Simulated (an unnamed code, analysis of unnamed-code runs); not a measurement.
# The self-interstitial Mg_i (7-fold void) in MgB2C2 (Pnnm) at charge +1, part 2 of 2

One charge state (+1) of a self-interstitial in MgB2C2 (Pnnm), run in a cell of 60 host atoms with 1 Mg put in.

unnamed code; plane-wave PAW DFT, PBEsol; relaxation and single points of a defect supercell at fixed charge in a uniform background.

So far: Starting point; Geometry, PBEsol.

## 2. Geometry, PBEsol (continued)

Level of this step: plane-wave PAW DFT, PBEsol; relaxation of all atoms of a defect supercell at fixed charge in a uniform background; PAW set soft_1 (unnamed code).

The steps of the relaxation:

```csv
step,energy less that of the first step (eV),largest force component (eV/Å)
1,0.0000,3.4645
2,-2.1791,2.1851
3,-3.0809,1.0291
4,-3.2952,0.2552
5,-3.3312,0.1307
6,-3.3244,0.1848
7,-3.3448,0.0606
8,-3.3498,0.0928
9,-3.3541,0.0526
10,-3.3632,0.0599
11,-3.3470,0.1765
12,-3.3699,0.0421
13,-3.3678,0.0948
14,-3.3727,0.0381
15,-3.3736,0.0351
16,-3.3743,0.0119
17,-3.3744,0.0059
```

Relaxation steps 6, 11, 13 were tried and not accepted.

The atoms that moved most (Å, from the sites as typed, ahead of the random displacement, the mean shift of all atoms taken out):

```csv
atom,dx,dy,dz,length
Mg61,-0.387,0.321,-0.007,0.503
Mg23,0.277,0.109,0.020,0.298
Mg3,0.277,0.109,-0.020,0.298
Mg24,-0.264,-0.119,0.020,0.290
Mg4,-0.263,-0.119,-0.020,0.290
C40,0.041,-0.175,-0.007,0.179
C20,0.041,-0.174,0.007,0.179
C38,-0.028,0.164,-0.007,0.166
```

The largest force component ends at 0.0059 eV/Å, within the tolerance of 0.01 eV/Å. The energy fell by 3.37 eV, counted from the randomly displaced start.

Neighbours of Mg61 at the end:

```csv
atom,distance (Å)
C15,2.173
C13,2.173
B32,2.305
B30,2.305
B12,2.307
B10,2.307
C38,2.484
C40,2.484
C18,2.486
C20,2.486
B6,2.510
B8,2.510
```

## 3. Single point on the relaxed structure

This run also reports how far each state near the gap is spread, and the spin density at the nuclei.

The input, qp1_M1.point/input.yaml:

```yaml
crystal:
  checkpoint: "../qp1_M1.relax_smeared.run"
  host: checkpoint
total_charge: 1
basis:
  ecutwfc: 420
  xc_grid: 2
hamiltonian:
  xc: pbesol
  pseudopotentials: { kind: paw, paw: { folder: soft_1 }, xc_functional: pbe }
kpoints:
  mp_grid: { grid: [1, 1, 1] }
magnetization:
  spin_polarized: true
  initial_magnetization: 1
  spin_locking: { lock_magnetization: hard }
scf:
  occupations: { method: fermi_dirac, width: 0.01 }
  max_iter: 100
output:
  forces: true
  eigenvalues: true
  charged_corrections:
    epsilon: [10.49, 6.47, 9.36]
    static_epsilon: [15.97, 10.3, 13.23]
    defect_position: [0.769781, 0.184633, 0.167734]
  eigenstates: { localisation: true }
  populations: true
  efg: {}
checkpoint:
  read: "../qp1_M1.relax_smeared.run"
  write: "../qp1_M1.point.run"
  compress: false
  write_wavefunctions: false
  write_every: 100000
```

The run is started by

```console
> dft run input.yaml --threads 4 --pin off --max-ram 7536MiB --backend cpu --events-out ev --progress --plain --runs-dir out
```

Numbers of over 12 decimals in the logs are rounded to 6 here.

Output:

```text
[...]
crystal.checkpoint: the structure is that of <dir>, a `relax` run, at its step 17: its result, under pbesol at a charge of 1 e; 61 atoms read, 0 with a starting moment; crystal.structure_sha256 for this input is
[...]
Crystal: 61 atoms, lattice volume = 549.435 Å³
Basis set: ecut = 420 eV, 10723 PW (Γ), exchange–correlation on 120×120×120 points (8 copies of the dense FFT grid, shifted against one another)
Bands: 210, of which v1, the nominal top of the filled ones, is band 149 counted from 1 (148 counted from 0)
Symmetry: 1 space group operations
[...]
k-points: 1
[...]
Stability of the state it starts from, as read at its close in the collinear treatment: not read negative (Ritz values of 1 − χ₀K, real part plus size of imaginary part, from 1.1 to 2.4, by its mixing steps under no symmetry); [...]
Starting moments: Σ|m| = 1 μB on 61 of 61 sites; this step starts from the density that it was given
[...]
SCF iter   1: F=—  HF=-34458.288149 eV  |F-HF|=—  |Δ(HF+E_count)|=         —  Δρ=4.12e-7 (↑4.12e-7 ↓4.03e-7)  dr2=6.02e-9  dr2_m=2.76e-11  M=1.000 μB ∫|m|=1.154 μB  β_m=0.30  ethr=6.39e-12  ⟨swp⟩=4.0  Hψ=1008  notcnv=0
[...]
SCF iter   2: F=-34458.288149 eV  HF=-34458.288149 eV  |F-HF|=1.60e-10  |Δ(HF+E_count)|=  5.82e-11  Δρ=3.03e-7 (↑3.03e-7 ↓2.92e-7)  dr2=2.92e-9  dr2_m=2.38e-11  M=1.000 μB ∫|m|=1.154 μB  ethr=2.03e-12  ⟨swp⟩=2.0  Hψ=472  notcnv=0
SCF 1 converged in 2 iterations: F = -34458.288149 eV  dr2 = 2.92e-9
[...]
SCF converged after 2 iterations
[...]
Magnetization: 1.0000 μB (149.0000 up, 148.0000 down)
Absolute magnetization: 1.1570 μB (∫|ρ↑−ρ↓|, with the PAW one-centre terms)
[...]
Per-site moments (μB) at R_I (Å): [(0.00492216, 0.953794), (0.00492013, 0.953755), (0.00223695, 0.933358), [... 58 left out ...]
Free energy (F): -34458.288149 eV
[...]
Internal energy: -34458.288111 eV  (E = F + TS)
E sigma→0 (E₀):  -34458.288130 eV
Entropy (-TS):   -0.000038 eV (-0.001 meV/atom)
Fermi energy:    9.732901 (↑ 9.735934, ↓ 9.131864) eV
[...]
--- Forces (eV/Å), atoms counted from 1 ---
  atom   1  Mg     0.00078755    -0.00127628    -0.00161013
  atom   2  Mg    -0.00049700     0.00255759    -0.00136246
  [... 3 atoms left out ...]
  atom   6  B     -0.00157747    -0.00140756    -0.00209292
  [... 3 atoms left out ...]
  atom  10  B      0.00088310    -0.00021483     0.00076029
  [... 1 atom left out ...]
  atom  12  B     -0.00031295    -0.00016580     0.00045242
  atom  13  C      0.00068144     0.00251248    -0.00045278
  [... 1 atom left out ...]
  atom  15  C      0.00003335    -0.00134694    -0.00013502
  [... 2 atoms left out ...]
  atom  18  C      0.00240799    -0.00284154     0.00274709
  [... 11 atoms left out ...]
  atom  30  B     -0.00116515     0.00469962     0.00047656
  [... 1 atom left out ...]
  atom  32  B      0.00194010    -0.00547139     0.00046437
  [... 5 atoms left out ...]
  atom  38  C     -0.00107852    -0.00242020     0.00037180
  [... 22 atoms left out ...]
  atom  61  Mg     0.00107976     0.00077227    -0.00490415
  max |Σ_I F_I| component: 5.94e-6 eV/Å
--- PAW observables at the nuclei: V_zz in 10²¹ V/m², potentials from the cell's mean, atoms counted from 1 ---
  [... 10 lines on atoms farther from the defect left out ...]
  atom   6  B  V_zz =    +2.443381   η = 0.0906   by run symmetry: allowed
            electrostatic potential = -325.406099 V   contact ρ = 482.162744 e/Å³   contact ρ_s (e/Å³): all electrons +0.025238, valence +0.075333
  [... 6 lines on atoms farther from the defect left out ...]
  atom  10  B  V_zz =    +2.650942   η = 0.2523   by run symmetry: allowed
[...]
atom  12  B  V_zz =    +2.650950   η = 0.2523   by run symmetry: allowed
[...]
atom  13  C  V_zz =    +2.942142   η = 0.0364   by run symmetry: allowed
[...]
atom  15  C  V_zz =    +2.942703   η = 0.0367   by run symmetry: allowed
[...]
atom  18  C  V_zz =    +3.395282   η = 0.1775   by run symmetry: allowed
[...]
atom  30  B  V_zz =    +2.638490   η = 0.2544   by run symmetry: allowed
[...]
atom  32  B  V_zz =    +2.638537   η = 0.2545   by run symmetry: allowed
[...]
atom  38  C  V_zz =    +3.393196   η = 0.1789   by run symmetry: allowed
[...]
atom  61  Mg V_zz =    -2.449379   η = 0.1419   by run symmetry: allowed
[...]
F Makov-Payne    = n/a  (the rows are of the electrons' constant alone; dft place-levels tells what screens the charge)
[...]
--- Band table (eV) ---
[...]
--- Löwdin populations: 61 sites ---
  site symbol       q [e]    m [muB]
     0     Mg      8.3052     0.0003
     1     Mg      8.3052     0.0003
  [... 3 atoms left out ...]
     5      B      3.3116     0.1272
  [... 3 atoms left out ...]
     9      B      3.2956     0.0458
  [... 1 atom left out ...]
    11      B      3.2956     0.0457
    12      C      4.6507    -0.0002
  [... 1 atom left out ...]
    14      C      4.6507    -0.0002
  [... 2 atoms left out ...]
    17      C      4.5905    -0.0074
  [... 11 atoms left out ...]
    29      B      3.2971     0.0484
  [... 1 atom left out ...]
    31      B      3.2972     0.0483
  [... 5 atoms left out ...]
    37      C      4.5906    -0.0073
  [... 22 atoms left out ...]
    60     Mg      8.3156     0.0061
  spilling = 0.005081 (of n_electrons = 297.000000)
```

Wall time 8.3 s (4 threads of Arm Neoverse V2, shared host); peak memory 0.9 GiB; 31 s of CPU time.

From eigenstates.tsv, first k-point; energies on the run's zero. The participation number counts the atoms that a state is spread over, of 61; bands count from 0.

```csv
spin,band,energy (eV),occupation,participation,largest share on,share
down,142,7.263,1.00,33.6,C53,0.05
down,143,7.306,1.00,30.6,C36,0.06
down,144,7.401,1.00,55.5,C57,0.03
down,145,7.914,1.00,46.3,C34,0.03
down,146,8.004,1.00,46.0,C18,0.03
down,147,8.441,1.00,44.9,C57,0.03
down,148,9.823,0.00,32.3,B6,0.07
down,149,9.871,0.00,35.5,B28,0.05
down,150,10.155,0.00,35.0,B49,0.06
down,151,10.526,0.00,48.1,Mg61,0.06
down,152,10.593,0.00,32.6,B12,0.05
up,143,7.298,1.00,30.7,C36,0.06
up,144,7.384,1.00,54.1,C57,0.03
up,145,7.903,1.00,46.3,C34,0.03
up,146,7.993,1.00,46.1,C18,0.03
up,147,8.426,1.00,44.8,C57,0.03
up,148,9.651,1.00,31.7,B6,0.07
up,149,9.821,0.00,35.7,B28,0.05
up,150,10.122,0.00,35.8,B49,0.06
up,151,10.467,0.00,47.9,Mg61,0.06
up,152,10.540,0.00,32.5,B10,0.05
up,153,10.714,0.00,32.7,B6,0.07
```

Under PBEsol at the zone centre alone, the highest filled state is spin up, spread over 32 of 61 atoms, and the lowest empty one, 0.17 eV above it, is spin up, spread over 36 of 61 atoms.

Löwdin populations of the atoms near the centre, and their excess over far atoms of the same element, which can also hold differences between inequivalent host sites (the log counts sites from 0):

```csv
atom,distance from the centre (Å),electrons,excess
Mg61,0.50,8.316,0.003
B6,2.01,3.312,0.142
C38,2.11,4.591,-0.021
C18,2.13,4.590,-0.021
B32,2.21,3.297,0.127
C15,2.22,4.651,0.039
B12,2.23,3.296,0.126
C13,2.24,4.651,0.039
```

The atoms' spheres hold 0.31 of the 1 μB, none over 0.04 μB.

Isotropic hyperfine couplings from the contact spin densities (Fermi contact term with core polarisation, no dipolar part), the largest:

```csv
atom,isotope,distance from the centre (Å),contact spin density (e/Å³),A (MHz)
Mg61,25Mg,0.50,0.186,-7.6
B5,11B,3.73,0.0265,5.6
B7,11B,3.48,0.0265,5.6
B8,11B,3.01,0.0253,5.4
B6,11B,2.01,0.0252,5.4
C15,13C,2.22,-0.0250,-4.2
C13,13C,2.24,-0.0249,-4.2
C40,13C,2.88,-0.0228,-3.8
C38,13C,2.11,-0.0228,-3.8
C20,13C,2.90,-0.0225,-3.7
```

From the caveats of place-levels on the PBEsol run of this state at the zone centre alone, each cut to its opening words:

- charge +1 (1 μB): it parts from the run at its places by a charge that spreads by about 3.3 Å along one vector (1.3 Å or more is wide), by its potential at epsilon [10.49, 6.47, [...]
- charge +1 (1 μB): its only k-point is the zone centre, where a defect's energies can be off by tenths of an eV or more
- charge +1 (1 μB): its displacements don't fall off away from the defect: farther atoms stand 0.086 Å off the host's places

## 4. Outcome

```json
{
 "charge": "+1",
 "total moment": "1.00 μB, locked in the input",
 "energy gained in the first finished relaxation of this state as set up": "3.37 eV, from the start as set up",
 "largest displacement from the places given at the start": "0.50 Å",
 "neighbours of Mg61": "C 2.17, C 2.17, B 2.30, B 2.31, B 2.31, B 2.31 Å",
 "highest filled state at the first k-point": "spin up, spread over 32 of 61 atoms",
 "lowest empty state at the first k-point": "0.17 eV above it, spin up, spread over 36 of 61 atoms"
}
```

**Reading.** At charge +1 the cell relaxes by 3.37 eV from its start (a figure that depends in part on that start) in its first finished relaxation; after the last one (PBEsol) atoms stand up to 0.50 Å from the places given at the start; at the first k-point the highest filled state is spread over 32 of 61 atoms and the lowest empty one lies 0.17 eV above it. place-levels (PBEsol) holds charge +1 at 1 μB, and puts (+1/0) at 0.95 eV above the valence top, with a gap of 1.25 eV. The energy fell by 3.374 eV from the randomly displaced start; against the sites as typed, Mg61 ends farthest off, by 0.50 Å, once the mean shift is taken out. Against a neutral run at the same places, place-levels reads the difference in charge as wide (3.28 Å where it is widest against the cell, wide from 1.34 Å); the carrier so read can be that of either run. Under PBEsol the spin or a carrier reads as spread out; as far as it is, those hyperfine couplings shrink as the cell grows and aren't those of a centre alone. Limits: sampling at the zone centre alone can move energies of charged and open-shell states by tenths of an eV or more in cells of this size; the images are only 8.3 Å apart; PBEsol makes the gap too small and tends to spread out bound carriers.

[Logs are printed without paths, hosts, clocks, repeated set-up lines and the standing remarks that a program may print on its own settings, such as how far it seeks lower states.]

[Hosts, paths, dates, database ids (printed as entryN), source tags and the programs' standing remarks are cut or masked in the printed files.]

[A defect's name tells the site on which it was built; relaxed atoms can leave that site.]

[For some hosts the program warned that the k-mesh of the response run may be too coarse for force constants and the static dielectric constant; such warnings are not shown here.]
